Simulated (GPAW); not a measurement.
# Mg2Ge (Fm-3m): changed settings of a GW run in GPAW

A base run on Mg2Ge (Fm-3m), then changed inputs.

Program: GPAW 26.7.0. Level of theory: LDA and many-body steps on it, plane waves. Results are calculated unless marked as measured.

The database entry behind the starting cell differs from later determinations by our own check (0.1 to 0.3 % short, probably kX units), so it need not match the best structure at ambient conditions.

## (1) The starting structure

The structure is cubic, space group Fm-3m (No. 225). Conventional cell: a = 6.378 Å, b = 6.378 Å, c = 6.378 Å, α = 90.00°, β = 90.00°, γ = 90.00°. Mg has 4 Ge at 2.76 Å nearest. Nearest to Ge lie 8 Mg at 2.76 Å. Farther neighbours are not listed.

Coordinates:

```xyz
3
Lattice="0.0000 3.1890 3.1890 3.1890 0.0000 3.1890 3.1890 3.1890 0.0000" Properties=species:S:1:pos:R:3 pbc="T T T"
Mg    1.5945    1.5945    1.5945
Mg    4.7835    4.7835    4.7835
Ge    0.0000    0.0000    0.0000
```

The cell and positions come from the Crystallography Open Database and are kept as given unless a step says otherwise.

## (2) Base

This step: GPAW 26.7.0; G0W0 on LDA, plane waves, PAW.

G0W0 replaces the xc potential by the self-energy, built once from these orbitals. Only a window of levels is corrected, while the sums run over the empty bands that the input names.

run.py

```python
import json
import numpy as np
from gpaw.mpi import world
from gpaw.response.g0w0 import G0W0

gw = G0W0('full.gpw',
    filename='gw',
    kpts=[0, 5],
    bands=(10, 14),
    ecut=150,
    nbands=270,
    integrate_gamma='WS',
    mpa={'npoles': 4, 'wrange': [0, 40], 'varpi': 20.0, 'eta0': 0.01, 'eta_rest': 1.0, 'alpha': 1})
gw.calculate()
res = {mode: {k: v for k, v in r.items() if k != 'sigma_eskwn'}
       for mode, r in gw.all_results.items()}

if world.rank == 0:
    with open('result.json', 'w') as f:
        json.dump(res, f, default=lambda x: x.tolist())
```

The run is started by

```
$ mpirun -n 4 gpaw python run.py
```

Numbers of over 12 decimals in the logs are rounded to 6 here.

Log:

```text
Using integrator: PointIntegrator
FrequencyGridDescriptor(from 0.000+0.010j to 40.000+20.000j eV, 8 points)
Nonperiodic BCs:  [False False False]
Using integrator: PointIntegrator
FrequencyGridDescriptor(from 0.000+0.010j to 40.000+20.000j eV, 8 points)
Nonperiodic BCs:  [False False False]
  ___  _ _ _
 |   || | | |
 | | || | | |
 |__ ||_____|
 |___|

BZ k-points: Symmetries present (total): 48

  [... matrices ...]
64 k-points: 4 x 4 x 4 Monkhorst-Pack grid + [1/8,1/8,1/8]
8 k-points in the irreducible part of the Brillouin zone
       k-points in crystal coordinates                weights
   0:     0.00000000    0.00000000    0.00000000          1/64
   1:     0.25000000    0.25000000    0.00000000          6/64
   2:     0.25000000    0.25000000    0.25000000          8/64
   3:     0.50000000    0.25000000   -0.25000000          6/64
   4:     0.50000000    0.25000000    0.25000000         12/64
   5:     0.50000000    0.50000000    0.00000000          3/64
   6:     0.50000000    0.50000000    0.25000000         24/64
   7:     0.50000000    0.50000000    0.50000000          4/64

Distributing spins, k-points and bands (1 x 2 x 4) over 4 processes
Number of blocks: 1

Quasi particle states:
k-points (IBZ indices): [0, 5]
Band range: (10, 14)
  [... matrices ...]
Computational parameters:
Plane wave cut-off: 150 eV
Number of bands: 270
Coulomb cutoff: None
Broadening: 0.1 eV

fxc modes: GW
Kernel: RPA
Using multipole approximation:
  Number of poles: 4
  Energy range: Re(E[-1]) = 1.470 Hartree
  Imaginary range: Im(E[-1]) = 0.735 Hartree
  Imaginary shift: Im(E[1]) = 0.037 Hartree
  Imaginary Origin shift: Im(E[0])= 0.000 Hartree
Summing all q:

Calculating screened Coulomb potential
No Coulomb truncation
FrequencyGridDescriptor(from 0.000+0.010j to 40.000+20.000j eV, 8 points)
Removing empty qpoint cache files...

Calculating chi0 body with:
    Ground state adapter containing:
    Number of spins: 1
    Number of kpoints: 64
    Number of irreducible kpoints: 8
    Number of completely occupied states: 12
    Number of partially occupied states: 12
    Occupied states memory: 2.53125 M / cpu

    Linear response parametrization:
    q_c: [0.0, 0.0, 0.0]
    Number of frequency points: 8
    Planewave cutoff: 150.0
    Number of bands: 270
    Number of planewaves: 283
    Broadening (eta): 1e-06
    comm.size: 4
    kncomm.size: 4
    blockcomm.size: 1

    Memory estimate of potentially large arrays:
        chi0_wGG: 9.776489 M / cpu
Integrating chi0 body.

Symmetries of q_c:
    Direct symmetries (Uq -> q): 48
    Indirect symmetries (TUq -> q): 0
In total 48 allowed symmetries.

  [... matrices ...]
8 groups of equivalent kpoints. 87.5% reduction.

Integral kind: response function
Integrating chi0 head and wings.

Symmetries of q_c:
    Direct symmetries (Uq -> q): 48
    Indirect symmetries (TUq -> q): 0
In total 48 allowed symmetries.

  [... matrices ...]
8 groups of equivalent kpoints. 87.5% reduction.

Integral kind: response function wings

Calculating chi0 body with:
    Ground state adapter containing:
    Number of spins: 1
    Number of kpoints: 64
    Number of irreducible kpoints: 8
    Number of completely occupied states: 12
    Number of partially occupied states: 12
    Occupied states memory: 2.53125 M / cpu

    Linear response parametrization:
[... the further q-points ...]

Results:
f:      Occupation numbers
eps:     KS-eigenvalues [eV]
vxc:     KS vxc [eV]
exx:     Exact exchange [eV]
sigma:   Self-energies [eV]
dsigma:  Self-energy derivatives
Z:       Renormalization factors
qp:      QP-energies [eV]

k-point 0 (0): (0.000, 0.000, 0.000)                GW
band       f     eps     vxc     exx   sigma  dsigma       Z      qp
                                                                   GW
  10   1.000   4.334 -12.118 -13.069   0.628  -0.321   0.757   4.089
  11   1.000   4.334 -12.118 -13.069   0.628  -0.321   0.757   4.089
  12   0.000   5.261 -12.528  -8.254  -3.556  -0.306   0.766   5.812
  13   0.000   7.115 -10.413  -6.189  -4.023  -0.334   0.750   7.265

k-point 1 (5): (0.500, 0.500, 0.000)                GW
band       f     eps     vxc     exx   sigma  dsigma       Z      qp
                                                                   GW
  10   1.000   2.319 -11.236 -13.103   1.410  -0.361   0.735   1.983
  11   1.000   2.319 -11.236 -13.103   1.410  -0.361   0.735   1.983
  12   0.000   4.448  -8.559  -5.051  -3.407  -0.298   0.770   4.525
  13   0.000   4.790 -10.361  -6.619  -3.464  -0.312   0.762   5.002
```

Run time: 3.9 min. Hardware: 4 MPI ranks of Arm Neoverse V2, shared host; peak memory 1.5 GiB.

This step gave:

* G0W0 gap on the points computed: 0.4367 eV
* least direct G0W0 gap on the computed points: 1.724 eV
* Z at the valence top: 0.7571
* Z at the conduction bottom: 0.7704
* starting gap on the mesh: 0.1141 eV
* k of the valence top: 0, 0, 0
* k of the conduction bottom: 0.5, 0.5, 0

The gap on the mesh goes from 0.11 eV to 0.44 eV, a correction of +0.32 eV.

## (3) Number of poles

run.py: that of step 2 with these lines changed.

```diff
@@ -12,3 +12,3 @@
     integrate_gamma='WS',
-    mpa={'npoles': 4, 'wrange': [0, 40], 'varpi': 20.0, 'eta0': 0.01, 'eta_rest': 1.0, 'alpha': 1})
+    mpa={'npoles': 2, 'wrange': [0, 60], 'varpi': 20.0, 'eta0': 0.01, 'eta_rest': 1.0, 'alpha': 1})
 gw.calculate()
```

The run is started by

```
$ mpirun -n 4 gpaw python run.py
```

Log:

```text
Using integrator: PointIntegrator
FrequencyGridDescriptor(from 0.000+0.010j to 60.000+20.000j eV, 4 points)
Nonperiodic BCs:  [False False False]
Using integrator: PointIntegrator
FrequencyGridDescriptor(from 0.000+0.010j to 60.000+20.000j eV, 4 points)
Nonperiodic BCs:  [False False False]
  ___  _ _ _
 |   || | | |
 | | || | | |
 |__ ||_____|
 |___|

BZ k-points: Symmetries present (total): 48

  [... matrices ...]
64 k-points: 4 x 4 x 4 Monkhorst-Pack grid + [1/8,1/8,1/8]
8 k-points in the irreducible part of the Brillouin zone
       k-points in crystal coordinates                weights
   0:     0.00000000    0.00000000    0.00000000          1/64
   1:     0.25000000    0.25000000    0.00000000          6/64
   2:     0.25000000    0.25000000    0.25000000          8/64
[...]
6:     0.50000000    0.50000000    0.25000000         24/64
   7:     0.50000000    0.50000000    0.50000000          4/64

Distributing spins, k-points and bands (1 x 2 x 4) over 4 processes
Number of blocks: 1

Quasi particle states:
k-points (IBZ indices): [0, 5]
Band range: (10, 14)
  [... matrices ...]
Computational parameters:
Plane wave cut-off: 150 eV
Number of bands: 270
Coulomb cutoff: None
Broadening: 0.1 eV

fxc modes: GW
Kernel: RPA
Using multipole approximation:
  Number of poles: 2
  Energy range: Re(E[-1]) = 2.205 Hartree
  Imaginary range: Im(E[-1]) = 0.735 Hartree
  Imaginary shift: Im(E[1]) = 0.037 Hartree
  Imaginary Origin shift: Im(E[0])= 0.000 Hartree
Summing all q:

Calculating screened Coulomb potential
No Coulomb truncation
FrequencyGridDescriptor(from 0.000+0.010j to 60.000+20.000j eV, 4 points)
Removing empty qpoint cache files...

Calculating chi0 body with:
    Ground state adapter containing:
    Number of spins: 1
[...]
Number of frequency points: 4
    Planewave cutoff: 150.0
    Number of bands: 270
    Number of planewaves: 283
    Broadening (eta): 1e-06
    comm.size: 4
    kncomm.size: 4
    blockcomm.size: 1

    Memory estimate of potentially large arrays:
        chi0_wGG: 4.888245 M / cpu
Integrating chi0 body.

Symmetries of q_c:
    Direct symmetries (Uq -> q): 48
    Indirect symmetries (TUq -> q): 0
In total 48 allowed symmetries.

  [... matrices ...]
8 groups of equivalent kpoints. 87.5% reduction.

Integral kind: response function
Integrating chi0 head and wings.

Symmetries of q_c:
    Direct symmetries (Uq -> q): 48
    Indirect symmetries (TUq -> q): 0
In total 48 allowed symmetries.

  [... matrices ...]
8 groups of equivalent kpoints. 87.5% reduction.

Integral kind: response function wings

Calculating chi0 body with:
    Ground state adapter containing:
    Number of spins: 1
    Number of kpoints: 64
    Number of irreducible kpoints: 8
    Number of completely occupied states: 12
    Number of partially occupied states: 12
    Occupied states memory: 2.53125 M / cpu

    Linear response parametrization:
[... the further q-points ...]

Results:
f:      Occupation numbers
eps:     KS-eigenvalues [eV]
vxc:     KS vxc [eV]
exx:     Exact exchange [eV]
sigma:   Self-energies [eV]
dsigma:  Self-energy derivatives
Z:       Renormalization factors
qp:      QP-energies [eV]

k-point 0 (0): (0.000, 0.000, 0.000)                GW
band       f     eps     vxc     exx   sigma  dsigma       Z      qp
                                                                   GW
  10   1.000   4.334 -12.118 -13.069   0.572  -0.307   0.765   4.044
  11   1.000   4.334 -12.118 -13.069   0.572  -0.307   0.765   4.044
  12   0.000   5.261 -12.528  -8.254  -3.622  -0.293   0.773   5.766
[...]
k-point 1 (5): (0.500, 0.500, 0.000)                GW
band       f     eps     vxc     exx   sigma  dsigma       Z      qp
                                                                   GW
[...]
12   0.000   4.448  -8.559  -5.051  -3.466  -0.285   0.778   4.480
  13   0.000   4.790 -10.361  -6.619  -3.548  -0.296   0.772   4.940
```

Elapsed: 2.4 min, on 4 MPI ranks; peak memory 1.4 GiB; 9.7 min of CPU time.

This step gave:

```
G0W0 gap on the points computed              : 0.4368 eV
least direct G0W0 gap on the computed points : 1.722 eV
Z at the valence top                         : 0.7649
Z at the conduction bottom                   : 0.7780
starting gap on the mesh                     : 0.1141 eV
k of the valence top                         : 0, 0, 0
k of the conduction bottom                   : 0.5, 0.5, 0
```

Against G0W0 in GPAW (4×4×4 mesh, 270 bands, screening to 150 eV, multipole), the gap moves by +0.0001 eV.

## (4) The runs together

Times are wall times on 4 MPI ranks of Arm Neoverse V2, shared host, good to a factor of about two.

| run | mesh | bands | screening cutoff (eV) | DFT gap (eV) | gap on the mesh (eV) | direct (eV) | time |
| --- | --- | --- | --- | --- | --- | --- | --- |
| base | 4×4×4 | 270 | 150 | 0.114 | 0.437 | 1.724 | 3.9 min |
| number of poles | 4×4×4 | 270 | 150 | 0.114 | 0.437 | 1.722 | 2.4 min |

## (5) Outcome

```yaml
base: 0.437 eV
number_of_poles: 0.437 eV
known_limits: not at the basis limit; no spin-orbit coupling; coarse k mesh
```

In words: Number of poles: no change against base. Bands and cutoff are finite, so the gap is not at the basis limit. The miss can reach some tenths of an eV and take either sign; the mesh is an error of its own. These stock PAW sets were not made for GW; the filled d or f shell of Ge lies in the frozen core, which bears on start and correction. In the G0W0 runs levels were corrected at 2 k points alone, so a gap called «on the mesh» is the least over those, and an edge elsewhere would be missed. The 4×4×4 mesh is coarse for this cell, which bears on the long-range parts of exchange and screening. The many-body steps are scalar-relativistic: spin-orbit coupling is not in them.

[Paths, hosts, dates, memory and timing lines, banners, echoed tables and standing remarks are left out of the program output.]

[Logs are printed without paths, hosts, clocks, repeated set-up lines and the standing remarks that a program may print on its own settings, such as how far it seeks lower states.]

[Runs of the session that timed out or met a known fault of the program may be left out.]

[Hosts, paths, dates, database ids (printed as entryN), source tags and the programs' standing remarks are cut or masked in the printed files.]
